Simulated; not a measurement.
# V_Si-N_C in SiC (F-43m), charge +1, part 2 of 2

Wanted: the geometry of V_Si-N_C at charge +1 in SiC (F-43m), and the states that it brings. We take a cell of 54 host atoms with 1 site emptied and N put on another atom's site.

Plane-wave PAW DFT, r2SCAN; relaxation and single points of a defect supercell at fixed charge in a uniform background.

So far: The starting structure; Relaxing the atoms, r2SCAN.

## (3) Levels and charges at this geometry

Level of this step: plane-wave PAW DFT, r2SCAN; single point of a charged defect supercell on the structure relaxed with r2SCAN; PAW set soft_1.

This run also reports how far each state near the gap is spread.

Input file qp1.point/input.yaml:

```yaml
crystal:
  checkpoint: "../qp1.relax.run"
  host: checkpoint
total_charge: 1
basis:
  ecutwfc: 500
  xc_grid: 2
hamiltonian:
  xc: r2scan
  pseudopotentials: { kind: paw, paw: { folder: soft_1 } }
kpoints:
  mp_grid: { grid: [2, 2, 2], shift: [0.5, 0.5, 0.5] }
scf:
  occupations: { method: fixed }
  max_iter: 60
output:
  forces: true
  eigenvalues: true
  charged_corrections:
    epsilon: 7.06
    static_epsilon: 10.43
    defect_position: [0.375, 0.541667, 0.708333]
  eigenstates: { localisation: true }
  populations: true
checkpoint:
  read: "../qp1.relax.run"
  write: "../qp1.point.run"
  compress: false
  write_wavefunctions: false
  write_every: 100000
```

Started as:

```console
$ dft run input.yaml --threads 4 --pin off --max-ram 7536MiB --backend cpu --events-out ev --progress --plain --runs-dir out
```

Numbers of over 12 decimals in the logs are rounded to 6 here.

What it wrote:

```text
[...]
crystal.checkpoint: the structure is that of <dir>, a `relax` run, at its step 5: its result, under r2scan at a charge of 1 e; 53 atoms read, 0 with a starting moment; crystal.structure_sha256 for this input is
[...]
Crystal: 53 atoms, lattice volume = 558.142 Å³
Basis set: ecut = 500 eV, 14163 PW (Γ), exchange–correlation on 144×144×144 points (8 copies of the dense FFT grid, shifted against one another)
Bands: 159, of which v1, the nominal top of the filled ones, is band 106 counted from 1 (105 counted from 0)
Symmetry: 1 space group operations
[...]
k-points: 4 of 8 (time reversal used)
[...]
Stability of the state it starts from, as read at its close in the unpolarized treatment: not read negative (Ritz values of 1 − χ₀K, real part plus size of imaginary part, from 1.0 to 1.4, by its mixing steps under no symmetry)
[...]
SCF iter   1: F=—  HF=-23564.507835 eV  |F-HF|=—  |Δ(HF+E_count)|=         —  Δρ=1.37e-6  dr2=1.98e-8  dr2_τ=2.83e-9  ethr=2.95e-11  ⟨swp⟩=3.0  Hψ=1489  notcnv=0
[...]
SCF iter   2: F=-23564.507835 eV  HF=-23564.507835 eV  |F-HF|=3.85e-9  |Δ(HF+E_count)|=  8.00e-11  Δρ=8.30e-7  dr2=6.86e-9  dr2_τ=9.10e-10  ethr=9.34e-12  ⟨swp⟩=3.5  Hψ=1463  notcnv=0
SCF 1 converged in 2 iterations: F = -23564.507835 eV  dr2 = 6.86e-9
[...]
SCF converged after 2 iterations
Free energy (F): -23564.507835 eV
[...]
Internal energy: -23564.507835 eV  (E = F + TS)
E sigma→0 (E₀):  -23564.507835 eV
Fermi energy:    9.078154 eV
[...]
--- Forces (eV/Å), atoms counted from 1 ---
  atom   1  Si     0.00008730    -0.00183487     0.00083505
  atom   2  C     -0.00120442     0.00109150     0.00056683
  [... 5 atoms left out ...]
  atom   8  C     -0.00043023     0.00017498    -0.00281362
  [... 3 atoms left out ...]
  atom  12  C      0.00090155     0.00069875    -0.00150556
  [... 5 atoms left out ...]
  atom  18  C     -0.00072089    -0.00538007    -0.00574498
  [... 6 atoms left out ...]
  atom  25  Si     0.00150697     0.00239462    -0.00078617
  atom  26  C     -0.00149687     0.00576009    -0.00220887
  [... 2 atoms left out ...]
  atom  29  Si    -0.00252060    -0.00239614    -0.00270600
  atom  30  N     -0.00060998    -0.00001375    -0.00039068
  [... 3 atoms left out ...]
  atom  34  C     -0.00293546    -0.00110924     0.00151881
  atom  35  C      0.00015629     0.00069895     0.00004983
  [... 10 atoms left out ...]
  atom  46  Si    -0.00097582     0.00087525     0.00311214
  [... 7 atoms left out ...]
  max |Σ_I F_I| component: 3.08e-3 eV/Å
--- Charged-cell corrections in eV (Makov–Payne, q = +1.000 e, ε = 7.060 of the electrons, 10.430 with the ions) ---
[...]
E_corr1          = +0.357746  (monopole, q²α_M/2εL)
  F Makov-Payne    = n/a  (the rows are of the electrons' constant alone; dft place-levels tells what screens the charge)
[...]
--- Band table (eV) ---
[...]
[... further k-points left out ...]
--- Löwdin populations: 53 sites ---
  site symbol       q [e]
     0     Si      2.9284
     1      C      4.9583
  [... 5 atoms left out ...]
     7      C      4.9604
  [... 3 atoms left out ...]
    11      C      4.9604
  [... 5 atoms left out ...]
    17      C      4.6896
  [... 6 atoms left out ...]
    24     Si      2.8445
    25      C      4.9613
  [... 2 atoms left out ...]
    28     Si      2.8419
    29      N      5.8632
  [... 3 atoms left out ...]
    33      C      4.6893
    34      C      4.6946
  [... 10 atoms left out ...]
    45     Si      2.8444
  [... 7 atoms left out ...]
  spilling = 0.010365 (of n_electrons = 212.000000)
```

It took 17 s on 4 threads of Arm Neoverse V2, shared host; peak memory 2.3 GiB; 65 s of CPU time.

States next to the filling edge at the first k-point, on the run's own zero (eigenstates.tsv). The participation number counts the atoms that a state is spread over, of 53; bands count from 0.

| spin | band | energy (eV) | occupation | participation | largest share on | share |
| --- | --- | --- | --- | --- | --- | --- |
| both | 100 | 8.094 | 2.00 | 33.2 | C10 | 0.05 |
| both | 101 | 8.214 | 2.00 | 34.3 | C16 | 0.06 |
| both | 102 | 8.234 | 2.00 | 37.1 | C12 | 0.05 |
| both | 103 | 8.612 | 2.00 | 32.3 | C10 | 0.06 |
| both | 104 | 8.685 | 2.00 | 33.4 | C37 | 0.05 |
| both | 105 | 9.078 | 2.00 | 12.6 | N30 | 0.19 |
| both | 106 | 9.646 | 0.00 | 6.0 | C35 | 0.36 |
| both | 107 | 9.955 | 0.00 | 5.2 | C34 | 0.30 |
| both | 108 | 11.969 | 0.00 | 48.2 | Si9 | 0.03 |
| both | 109 | 11.989 | 0.00 | 47.0 | Si9 | 0.04 |
| both | 110 | 12.022 | 0.00 | 47.9 | Si15 | 0.03 |

Under r2SCAN at the first k-point of a 2×2×2 shifted mesh, the highest filled state is spread over 13 of 53 atoms, and the lowest empty one, 0.57 eV above it, is spread over 6 of 53 atoms.

Valence electrons by atom (Löwdin), nearest atoms first, with the excess over far atoms of the same element, which can also hold differences between inequivalent host sites (the log counts sites from 0):

| atom | distance from the centre (Å) | electrons | excess |
| --- | --- | --- | --- |
| N30 | 1.15 | 5.863 | - |
| Si25 | 2.34 | 2.844 | -0.088 |
| Si46 | 2.34 | 2.844 | -0.088 |
| Si29 | 2.35 | 2.842 | -0.090 |
| C35 | 2.59 | 4.695 | -0.251 |
| C18 | 2.60 | 4.690 | -0.256 |
| C34 | 2.60 | 4.689 | -0.256 |
| C26 | 3.20 | 4.961 | 0.016 |

From the caveats of place-levels on the r2SCAN run of this state at a 2×2×2 shifted mesh, each cut to its opening words:

- charge +1: it parts from the run at its places by a charge that spreads by about 1.8 Å along one vector (1.3 Å or more is wide), by its potential at epsilon 7.06, taken [...]
- charge +1: its alignment with the host at atomic sites is doubtful: the mean over the far sites moves by -0.0932 eV from their farther parts to their nearer, more than [...]
- charge +1: the far atoms show a dipole or second moment of the defect's charge, for which the correction takes or leaves out 0.217 eV: further moments aren't read, and [...]

## (4) What came out

| Item | Value |
| --- | --- |
| charge | +1 |
| total moment | none, the run has no spin polarisation |
| energy gained in the first finished relaxation of this state as set up | 2.83 eV, from the randomly displaced start |
| largest displacement from the ideal sites | 0.24 Å |
| atoms nearest to the centre | N 1.15, Si 2.34, Si 2.34, Si 2.35, C 2.59, C 2.60, C 2.60 Å |
| highest filled state at the first k-point | spread over 13 of 53 atoms |
| lowest empty state at the first k-point | 0.57 eV above it, spread over 6 of 53 atoms |

What this shows: At charge +1 the cell relaxes by 2.83 eV from its start (a figure that depends in part on that start) in its first finished relaxation; after the last one (r2SCAN) atoms stand up to 0.24 Å from the ideal sites; at the first k-point the highest filled state is spread over 13 of 53 atoms and the lowest empty one lies 0.57 eV above it. place-levels (r2SCAN) holds charge +1 at 0 μB (lowest) and 2 μB (0.14 eV over the lowest), and puts (+1/0) at -0.08 eV above the valence top, with a gap of 1.71 eV. The energy fell by 2.833 eV from the randomly displaced start; against the sites as typed, C34 ends farthest off, by 0.24 Å, once the mean shift is taken out. Against a neutral run at the same places, place-levels reads the difference in charge as wide (1.76 Å where it is widest against the cell, wide from 1.31 Å); the carrier so read can be that of either run. Limits: r2SCAN makes the gap too small and tends to spread out bound carriers.

[Logs are printed without paths, hosts, clocks, repeated set-up lines and the standing remarks that a program may print on its own settings, such as how far it seeks lower states.]

[Hosts, paths, dates, database ids (printed as entryN), source tags and the programs' standing remarks are cut or masked in the printed files.]

[A defect's name tells the site on which it was built; relaxed atoms can leave that site.]

[For some hosts the program warned that the k-mesh of the response run may be too coarse for force constants and the static dielectric constant; such warnings are not shown here.]
